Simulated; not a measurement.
# Angle-resolved view of bilayer VO2F, part 2 of 5

How far below the vacuum do the levels of bilayer VO2F lie, and where along the normal do they sit?

DFT, LDA+U, plane-wave PAW, default files, scalar-relativistic (the session's first sound run).

So far. Step 2 (The crystal that the slab is cut from): The starting moments died away, so the state found is non-magnetic.

## (3) Relaxation

System of this step: VO2F. The cell holds 8 atoms: 2 F, 4 O and 2 V. Its edges and angles: a = 3.188 Å, b = 4.241 Å, c = 22.500 Å, α = 90.0°, β = 90.0°, γ = 90.0°. It derives from VO2F. How the cell was made: sheets cut from a layered crystal; 2 sheets. Regions: L1, 1 atom (1 F); L2, 2 atoms (1 V and 1 O); L3, 1 atom (1 O); mid, 1 atom (1 F); rest, 3 atoms (2 O and 1 V). Vacuum lies along c.

The cut or typed positions aren't at rest, and spectra shift with geometry, so the relaxation comes first. A dipole correction cancels the field between unlike faces. A dispersion term is on, which sets the spacing of the sheets. Its parameters are those fitted for PBE, a rough choice beside LDA, which binds strongly by itself.

input.yaml reads:

```yaml
crystal:
  lattice:
    - [3.188488, 0.0, 0.0]
    - [0.0, 4.241158423, 0.0]
    - [0.0, 0.0, 22.4998047541]
  atoms:
    - { symbol: F, position: [0.0, 0.19088359, 0.666663774] }
    - { symbol: O, position: [0.0, 0.714697631, 0.590753055] }
    - { symbol: V, position: [0.0, 0.096997755, 0.590251529], spin: 2.0 }
    - { symbol: O, position: [0.5, 0.202976595, 0.55763217] }
    - { symbol: F, position: [0.5, 0.632799561, 0.44236783] }
    - { symbol: O, position: [0.5, 0.156613603, 0.366457111] }
    - { symbol: V, position: [0.5, 0.538913727, 0.365955585], spin: 2.0 }
    - { symbol: O, position: [0.0, 0.644892567, 0.333336226] }
magnetization:
  spin_polarized: true
kpoints:
  mp_grid: { grid: [8, 6, 1] }
scf:
  occupations: { method: fermi_dirac, width: 0.02 }
  n_extra_bands: 8
hamiltonian:
  xc: lda
  pseudopotentials: { kind: paw }
  dispersion: d3bj
  hubbard: [{ species: V, l: d, u_eff: 3.25 }]
output:
  forces: true
  write_potential: true
  volumetric_format: []
efield:
  axis: 3
  dipole_correction: true
relax:
  f_tol: 0.03
  max_steps: 45
  cell: { fix: [c, alpha, beta] }
```

Started as:

```
$ dft run input.yaml --threads 4 --pin off --max-ram 8192MiB --backend cpu --events-out ev --progress --plain --runs-dir out
```

Numbers of over 12 decimals in the logs are rounded to 6 here.

What it wrote:

```text
Warning: the band count 40 (scf.n_extra_bands) hosts the net moment |M| = 4.0000 μB (N_el = 64) but caps the reachable moment at 2·n_bands − N_el = 16.0000 μB, below the 42 bands that the automatic rule leaves for it — a moment growing past the seed, or the majority channel's smearing tail, pins there with fewer empty majority states than that count leaves; raise or omit scf.n_extra_bands unless the cap is intended
Warning: the engine holds no damping parameters fitted to this dispersion correction and functional, so the run takes those fitted to pbe (hamiltonian.dispersion, under Limitations)
[...]
Crystal: 8 atoms, lattice volume = 304.262 Å³
Basis set: ecut = 420 eV, 5943 PW (Γ)
Bands: 40, of which v1, the nominal top of the filled ones, is band 32 counted from 1 (31 counted from 0)
Symmetry: 2 space group operations
k-points: 20 of 48 (time reversal used)
[...]
Starting moments: Σ|m| = 4 μB on 2 of 8 sites
[...]
SCF iter   1: F=—  HF=-9534.821149 eV  |F-HF|=—  |Δ(HF+E_count)|=         —  Δρ=9.17e-2 (↑9.17e-2 ↓5.74e-2)  dr2=5.73e1  dr2_m=4.07e0  M=0.000 μB ∫|m|=1.215 μB  β_m=0.30  ethr=3.10e-3  p=-0.000 e·Å  D=-1.49e-6 V/Å  ΔV_dip=0.00 eV  dr2_dipole=4.14e-2  V_vac-E_F(+/−)=9.13/9.13 eV  ⟨swp⟩=6.9  Hψ=6410  notcnv=0
efield: sawtooth ramp at fractional position 0.9500 (placed from the atoms, in the widest stretch of the axis that holds none; the zero of the levels goes with the place), width 0.1000; the density the first Hamiltonian is built on has a dipole p = -0.000 e·Å; the dipole correction subtracts the counter field D = -1.49e-6 V/Å, which shifts the + side's vacuum level by +0.00 eV against the − side's; the planar-averaged density in the ramp window peaks in size at 2.1e-6 e/Å³
[...]
spin=Collinear: Resta preconditioning applied to the charge; magnetization (m = ρ↑ − ρ↓) channel mixes plain (no charge-response kernel on spin).
SCF iter   2: F=—  HF=-9526.393877 eV  |F-HF|=—  |Δ(HF+E_count)|=    8.43e0  Δρ=4.37e-2 (↑3.96e-2 ↓4.37e-2)  dr2=1.74e1  dr2_m=9.47e-1  M=0.000 μB ∫|m|=2.933 μB  β_m=0.30  ethr=3.10e-3  p=-0.070 e·Å  D=-4.15e-2 V/Å  ΔV_dip=0.93 eV  dr2_dipole=3.96e-2  V_vac-E_F(+/−)=9.62/8.69 eV  ⟨swp⟩=3.9  Hψ=4370  notcnv=0  defer=143  κ⁻¹=1.0e0(r=1)
[...]
SCF iter  24: F=-9525.438694 eV  HF=-9525.438694 eV  |F-HF|=3.46e-11  |Δ(HF+E_count)|=  7.28e-11  Δρ=1.62e-7 (↑1.33e-7 ↓1.62e-7)  dr2=1.44e-11  dr2_m=5.71e-11  M=0.000 μB ∫|m|=0.000 μB  ethr=1.00e-12  p=-0.227 e·Å  D=-1.35e-1 V/Å  ΔV_dip=3.03 eV  dr2_dipole=4.12e-13  V_vac-E_F(+/−)=8.90/5.87 eV  ⟨swp⟩=4.1  Hψ=6510  notcnv=0
[...]
SCF 1 converged in 24 iterations: F = -9525.438694 eV  dr2 = 1.44e-11
[...]
relax step   1: F+E_penalty+E_count = -9525.43869448 eV  Δ(F+E_penalty+E_count) = +0.000e0 eV  max|allowed force component| = 1.846e0 eV/Å  Δτ_max = 0.0000 Å  P = -4.460 GPa  Ω = 304.262 Å³  fix = [c, alpha, beta]  reactions: c -4.114 GPa; alpha +0.203 GPa/rad  (24 SCF iters, accepted)
Crystal: 8 atoms, lattice volume = 288.589 Å³
Basis set: ecut = 420 eV, 5633 PW (Γ)
[...]
Starting moments: Σ|m| = 4 μB on 2 of 8 sites; this step starts from the density that it was given
[...]
iter 1 solved again at ethr=1.80e-3 eV; its pass at ethr=3.10e-3 eV (dr2=1.16e0 eV) is discarded
SCF iter   1: F=—  HF=-9525.759417 eV  |F-HF|=—  |Δ(HF+E_count)|=         —  Δρ=2.28e-2 (↑2.28e-2 ↓1.77e-2)  dr2=1.16e0  dr2_m=7.49e-1  M=0.000 μB ∫|m|=0.112 μB  β_m=0.30  ethr=1.80e-3  p=-0.215 e·Å  D=-1.35e-1 V/Å  ΔV_dip=3.03 eV  dr2_dipole=4.96e-3  V_vac-E_F(+/−)=9.02/5.98 eV  ⟨swp⟩=1.0  Hψ=8630  notcnv=0
efield: sawtooth ramp at fractional position 0.9500 (handed on by an earlier solve), width 0.1000; the density the first Hamiltonian is built on has a dipole p = -0.215 e·Å; the dipole correction subtracts the counter field D = -1.35e-1 V/Å, which shifts the + side's vacuum level by +3.03 eV against the − side's; the planar-averaged density in the ramp window peaks in size at 1.9e-6 e/Å³
[...]
SCF iter   2: F=—  HF=-9525.772518 eV  |F-HF|=—  |Δ(HF+E_count)|=   1.31e-2  Δρ=1.45e-2 (↑1.45e-2 ↓1.40e-2)  dr2=4.93e-1  dr2_m=3.82e-1  M=-0.000 μB ∫|m|=0.087 μB  β_m=0.30  ethr=1.80e-3  p=-0.200 e·Å  D=-1.26e-1 V/Å  ΔV_dip=2.82 eV  dr2_dipole=3.86e-5  V_vac-E_F(+/−)=8.78/5.96 eV  ⟨swp⟩=2.2  Hψ=2519  notcnv=0  κ⁻¹=1.0e0(r=1)
[...]
SCF iter  16: F=-9525.854819 eV  HF=-9525.854819 eV  |F-HF|=1.82e-12  |Δ(HF+E_count)|=   3.23e-9  Δρ=5.32e-7 (↑5.32e-7 ↓4.15e-7)  dr2=4.98e-10  dr2_m=4.75e-10  M=0.000 μB ∫|m|=0.000 μB  ethr=1.89e-12  p=-0.191 e·Å  D=-1.20e-1 V/Å  ΔV_dip=2.70 eV  dr2_dipole=7.64e-12  V_vac-E_F(+/−)=8.58/5.88 eV  ⟨swp⟩=5.0  Hψ=8294  notcnv=0
the starting moments were not kept: the SCF closed with an absolute magnetisation of 6.9e-5 μB, where they sum to 4 μB in size (2 sites). That is at most 0.1 of that sum. Measured as dr2_m measures the in/out step, that magnetisation stands 1.0e-9 eV from none, at or under the dr2_threshold of 8.0e-7 eV: it is no larger than a step whose dr2_m would equal this threshold.
SCF 2 converged in 16 iterations: F = -9525.854819 eV  dr2 = 4.98e-10
relax step   2: F+E_penalty+E_count = -9525.85481852 eV  Δ(F+E_penalty+E_count) = -4.161e-1 eV  max|allowed force component| = 7.475e-1 eV/Å  Δτ_max = 0.1908 Å  P = -1.803 GPa  Ω = 288.589 Å³  energy of the carried Pulay correction = +3.386e-2 eV  fix = [c, alpha, beta]  reactions: c -1.852 GPa; alpha +0.139 GPa/rad  (16 SCF iters, dr2 threshold 8.00e-7 eV, accepted)
Crystal: 8 atoms, lattice volume = 278.061 Å³
Basis set: ecut = 420 eV, 5461 PW (Γ)
[...]
SCF iter  15: F=-9525.983654 eV  HF=-9525.983654 eV  |F-HF|=1.16e-10  |Δ(HF+E_count)|=   1.18e-9  Δρ=4.41e-7 (↑3.88e-7 ↓4.41e-7)  dr2=1.17e-10  dr2_m=3.96e-10  M=0.000 μB ∫|m|=0.000 μB  ethr=1.00e-12  p=-0.165 e·Å  D=-1.07e-1 V/Å  ΔV_dip=2.41 eV  dr2_dipole=7.82e-17  V_vac-E_F(+/−)=8.31/5.89 eV  ⟨swp⟩=4.9  Hψ=8099  notcnv=0
[...]
SCF 3 converged in 15 iterations: F = -9525.983654 eV  dr2 = 1.17e-10
[...]
relax step  13: F+E_penalty+E_count = -9525.99349909 eV  Δ(F+E_penalty+E_count) = +8.455e-3 eV  max|allowed force component| = 1.111e-2 eV/Å  Δτ_max = 0.0000 Å  P = -0.035 GPa  Ω = 270.305 Å³  fix = [c, alpha, beta]  reactions: c -0.017 GPa; alpha +0.003 GPa/rad  stress off target by 6.49e-2 GPa on what of the cell is left free  SCF on the basis re-selected at this cell (its energy is not comparable with the rows above)  (8 SCF iters)
relax step  14: F+E_penalty+E_count = -9525.99481114 eV  Δ(F+E_penalty+E_count) = -1.312e-3 eV  max|allowed force component| = 4.079e-3 eV/Å  Δτ_max = 0.0026 Å  P = -0.006 GPa  Ω = 269.806 Å³  energy of the carried Pulay correction = +1.200e-3 eV  fix = [c, alpha, beta]  reactions: c +0.001 GPa; alpha -0.000 GPa/rad  (12 SCF iters, accepted)
[...]
SCF iter   1: F=—  HF=-9525.993813 eV  |F-HF|=—  |Δ(HF+E_count)|=         —  Δρ=7.50e-6 (↑7.44e-6 ↓7.50e-6)  dr2=1.07e-7  dr2_m=2.33e-11  M=0.000 μB ∫|m|=0.000 μB  β_m=0.30  ethr=6.01e-7  p=-0.157 e·Å  D=-1.05e-1 V/Å  ΔV_dip=2.37 eV  dr2_dipole=6.29e-11  V_vac-E_F(+/−)=8.28/5.91 eV  ⟨swp⟩=4.0  Hψ=11358  notcnv=0
[...]
eigensolver tolerance schedule: the retry pair's looser diagonalisation over-reported the residual by 3580.40 of it (diagonalisation noise at 2.27 of the residual, at the tolerance the schedule requests for it); recorded, not acted on — ethr = c·dr2/N_el stays at c = 1.0e-1
[...]
SCF iter   2: F=—  HF=-9525.993686 eV  |F-HF|=—  |Δ(HF+E_count)|=   1.27e-4  Δρ=4.75e-6 (↑4.75e-6 ↓4.71e-6)  dr2=6.12e-8  dr2_m=1.77e-11  M=0.000 μB ∫|m|=0.000 μB  β_m=0.30  ethr=1.68e-10  p=-0.157 e·Å  D=-1.05e-1 V/Å  ΔV_dip=2.37 eV  dr2_dipole=2.13e-10  V_vac-E_F(+/−)=8.28/5.91 eV  ⟨swp⟩=3.4  Hψ=3439  notcnv=0  κ⁻¹=1.0e0(r=1)
[...]
SCF iter   7: F=-9525.993686 eV  HF=-9525.993686 eV  |F-HF|=1.82e-12  |Δ(HF+E_count)|=  1.82e-12  Δρ=6.24e-8 (↑6.24e-8 ↓4.09e-8)  dr2=1.06e-11  dr2_m=1.97e-12  M=0.000 μB ∫|m|=0.000 μB  ethr=1.00e-12  p=-0.157 e·Å  D=-1.05e-1 V/Å  ΔV_dip=2.37 eV  dr2_dipole=4.82e-14  V_vac-E_F(+/−)=8.28/5.91 eV  ⟨swp⟩=6.0  Hψ=6367  notcnv=0
[...]
SCF 15 converged in 7 iterations: F = -9525.993686 eV  dr2 = 1.06e-11
relax step  15: F+E_penalty+E_count = -9525.99368629 eV  Δ(F+E_penalty+E_count) = +1.125e-3 eV  max|allowed force component| = 4.004e-3 eV/Å  Δτ_max = 0.0000 Å  P = -0.009 GPa  Ω = 269.806 Å³  fix = [c, alpha, beta]  reactions: c +0.002 GPa; alpha -0.000 GPa/rad  stress off target by 2.61e-2 GPa on what of the cell is left free  SCF on the basis re-selected at this cell (its energy is not comparable with the rows above)  (7 SCF iters)
[...]
WARN: The output density's exchange-correlation potential varies sharply where the density is thin. Do not read a vacuum level from v_tot or v_xc, or from such a field of the output density. On a cell that repeats whose density bears no net charge and no dipole along the vacuum's axis use v_es (v_loc + v_h of the components); under efield.dipole_correction with no amplitude use v_es + v_field, which holds any externa [...]
SCF converged after 7 iterations
Stability not checked: this state was not tested for a lower state beside it, because the mixer in use, unlike msr1, does not test its closes by its own steps (another_mixer; see scf.mixing.algorithm and scf.lower_state_search)
Magnetization: 0.0000 μB (32.0000 up, 32.0000 down)
Absolute magnetization: 0.0000 μB (∫|ρ↑−ρ↓|, with the PAW one-centre terms)
[...]
Per-site moments (μB) at R_I (Å): [(-8.507965929848311e-8, 0.704247), (-5.694238043281374e-7, 0.659393), (6.592091532923618e-7, 0.659393), (-2.6404800983145094e-7, 0.728601), (-9.315950179266677e-8, 0.703581), (-5.653372887762872e-7, 0.659681), (6.620579738997089e-7, 0.659681), (-2.5987585379813846e-7, 0.729179)]
Free energy (F): -9525.993686 eV
[...]
Internal energy: -9525.993686 eV  (E = F + TS)
E sigma→0 (E₀):  -9525.993686 eV
Fermi energy:    -2.681836 eV
Dipole field:    D = -0.105410 V/Å  (p = -0.157171 e·Å, saw-weighted, corrected)
Work function:   Φ+ = 8.2844 eV   Φ− = 5.9127 eV
Levels:          The Fermi level and band energies are counted from a zero that moves with the ramp; work functions are not
[...]
--- Forces (eV/Å), atoms counted from 1 ---
  atom   1  F      0.00000000     0.00028097     0.00045732
  atom   2  O      0.00000000     0.00303014    -0.00022977
  atom   3  V      0.00000000    -0.00365384     0.00015212
  atom   4  O      0.00000000     0.00070469    -0.00017333
  atom   5  F      0.00000000    -0.00012673    -0.00055477
  atom   6  O      0.00000000     0.00325960    -0.00019729
  atom   7  V      0.00000000    -0.00398555     0.00005978
  atom   8  O      0.00000000     0.00063614    -0.00082433
  max |Σ_I F_I| component: 1.31e-3 eV/Å
--- Stress (GPa, compression-positive) ---
       -0.001876       0.000000       0.000000
        0.000000      -0.026096       0.000167
        0.000000       0.000167       0.001612
  P = ⅓ Tr σ = -0.0088 GPa (-0.088 kbar)
--- Band table (eV; the first three rows and the last of 40) ---
  k-point 0 ↑: bands = [... 28 lower, -5.3143, -4.9690, -4.6810, -4.1922, -1.8617, -1.2907, -0.7576, -0.2071, ... 4 higher]
  k-point 1 ↑: bands = [... 28 lower, -5.2257, -4.8682, -4.7398, -4.1032, -1.6297, -1.1494, -0.5268, -0.0652, ... 4 higher]
  k-point 2 ↑: bands = [... 28 lower, -4.9780, -4.9154, -4.8299, -3.8466, -1.1771, -0.8790, -0.0757, 0.2146, ... 4 higher]
  k-point 19 ↓: bands = [... 28 lower, -4.6581, -4.5353, -4.4407, -3.3485, -1.6730, -1.6206, -0.5641, -0.5441, ... 4 higher]
Occupation matrices written to <dir>
--- The result so far, ahead of a search for a lower minimum behind the relaxation; the run's own can be another ---
--- Relaxed structure (12 steps of the walk, 12 accepted, 3 SCFs on fresh bases) ---
  F+E_penalty+E_count = -9525.99368629 eV   max|allowed force component| = 4.004e-3 eV/Å   (the final SCF, on the basis selected at the relaxed cell)
  cell:  # Å, volume = 269.8056 Å³
    - [3.106449, 0.0, 0.0]
    - [0.0, 3.860184, 0]
    - [0.0, 0, 22.4998047541]
  atoms:
    - { symbol: F, position: [0.0, 0.160541, 0.648778] }
    - { symbol: O, position: [0.0, 0.664543, 0.573766] }
    - { symbol: V, position: [0.0, 0.078642, 0.574211] }
    - { symbol: O, position: [0.500000, 0.170309, 0.540301] }
    - { symbol: F, position: [0.500000, 0.671228, 0.458319] }
    - { symbol: O, position: [0.500000, 0.171788, 0.384394] }
    - { symbol: V, position: [0.500000, 0.586067, 0.383933] }
    - { symbol: O, position: [0.0, 0.675658, 0.349716] }
--- Search for a lower minimum behind the relaxation: the rows below count on from the relaxation's ---
SCF iter   1: F=—  HF=-9535.074705 eV  |F-HF|=—  |Δ(HF+E_count)|=         —  Δρ=1.02e-1 (↑1.02e-1 ↓6.13e-2)  dr2=5.33e1  dr2_m=5.37e0  M=0.000 μB ∫|m|=1.146 μB  β_m=0.30  ethr=3.10e-3  p=0.000 e·Å  D=3.98e-7 V/Å  ΔV_dip=-0.00 eV  dr2_dipole=6.59e-3  V_vac-E_F(+/−)=9.30/9.30 eV  ⟨swp⟩=7.0  Hψ=6583  notcnv=0
efield: sawtooth ramp at fractional position 0.9500 (set: `efield.ramp_position`, or a place that a band, a saddle search or an elastic batch's reference lends), width 0.1000; the density the first Hamiltonian is built on has a dipole p = 0.000 e·Å; the dipole correction subtracts the counter field D = 3.98e-7 V/Å, which shifts the + side's vacuum level by -0.00 eV against the − side's; the planar-averaged density in the ramp window peaks in size at 8.6e-7 e/Å³
[...]
SCF iter   2: F=—  HF=-9526.090200 eV  |F-HF|=—
```

Elapsed: 6.3 min, on 4 threads of Arm Neoverse V1, shared host; peak memory 0.93 GiB.

The steps of the relaxation:

| step | energy less that of the first step (eV) | largest force component (eV/Å) | pressure (GPa) | volume (Å³) |
| --- | --- | --- | --- | --- |
| 1 | 0.0000 | 1.8465 | -4.46 | 304.26 |
| 2 | -0.4161 | 0.7475 | -1.80 | 288.59 |
| 3 | -0.5450 | 0.3912 | 0.34 | 278.06 |
| 4 | -0.5619 | 0.2896 | 0.50 | 277.12 |
| 5 | -0.5738 | 0.2220 | 0.21 | 274.29 |
| 6 | -0.5853 | 0.2609 | -0.03 | 272.24 |
| 7 | -0.5843 | 0.0366 | 0.09 | 274.15 |
| 8 | -0.5857 | 0.0134 | 0.09 | 273.74 |
| 9 | -0.5846 | 0.0127 | 0.03 | 274.21 |
| 10* | -0.5503 | 0.0123 | -0.21 | 274.21 |
| 11 | -0.5636 | 0.0451 | 0.03 | 270.07 |
| 12 | -0.5633 | 0.0109 | 0.00 | 270.31 |
| 13* | -0.5548 | 0.0111 | -0.04 | 270.31 |
| 14 | -0.5561 | 0.0041 | -0.01 | 269.81 |
| 15* | -0.5550 | 0.0040 | -0.01 | 269.81 |
| 15* | -0.5550 | 0.0040 | -0.01 | 269.81 |

Relaxation steps marked * repeat the geometry before them on a plane-wave basis chosen anew for their cell, so energy and pressure can jump there.

Forces are held to the 2 operations that the run works with; a distortion that breaks them can't arise in this run.

| cell as run | before | after | change |
| --- | --- | --- | --- |
| a (Å) | 3.188 | 3.106 | -2.6 % |
| b (Å) | 4.241 | 3.860 | -9.0 % |

The atoms that moved most (Å, along periodic axes as changes of fractional coordinates times the final cell, across vacuum about the mean position):

| atom | dx | dy | dz | length |
| --- | --- | --- | --- | --- |
| V7 | 0.000 | 0.182 | 0.404 | 0.444 |
| O2 | 0.000 | -0.194 | -0.382 | 0.428 |
| F1 | 0.000 | -0.117 | -0.402 | 0.419 |
| O4 | 0.000 | -0.126 | -0.390 | 0.410 |
| O6 | 0.000 | 0.059 | 0.404 | 0.408 |
| F5 | 0.000 | 0.148 | 0.359 | 0.388 |
| O8 | 0.000 | 0.119 | 0.369 | 0.387 |
| V3 | 0.000 | -0.071 | -0.361 | 0.368 |

This step gave:

```yaml
free_energy: -9525.9937 eV
fermi_energy: -2.682 eV
pressure: -0.008786 GPa
gap_on_the_k_mesh: 1.161 eV
ionisation_potential_upper_face: 8.875 eV
upper_vacuum_level_less_the_lowest_empty_level_kohn_sham_affinity: 7.713 eV
ionisation_potential_lower_face: 6.503 eV
```

The relaxation ends with a largest force component of 0.0040 eV/Å. The starting moments have collapsed: the run ends non-magnetic.

(Continued in part 3 of 5.)

[Logs are printed without paths, hosts, clocks, repeated set-up lines and the standing remarks that a program may print on its own settings, such as how far it seeks lower states.]

[Hosts, paths, dates, database ids (printed as entryN), source tags and the programs' standing remarks are cut or masked in the printed files.]

[Maps of the electrostatic potential energy from the program leave out the sawtooth potential of an applied field or a dipole correction, so their vacuum need not be flat; work functions include it.]
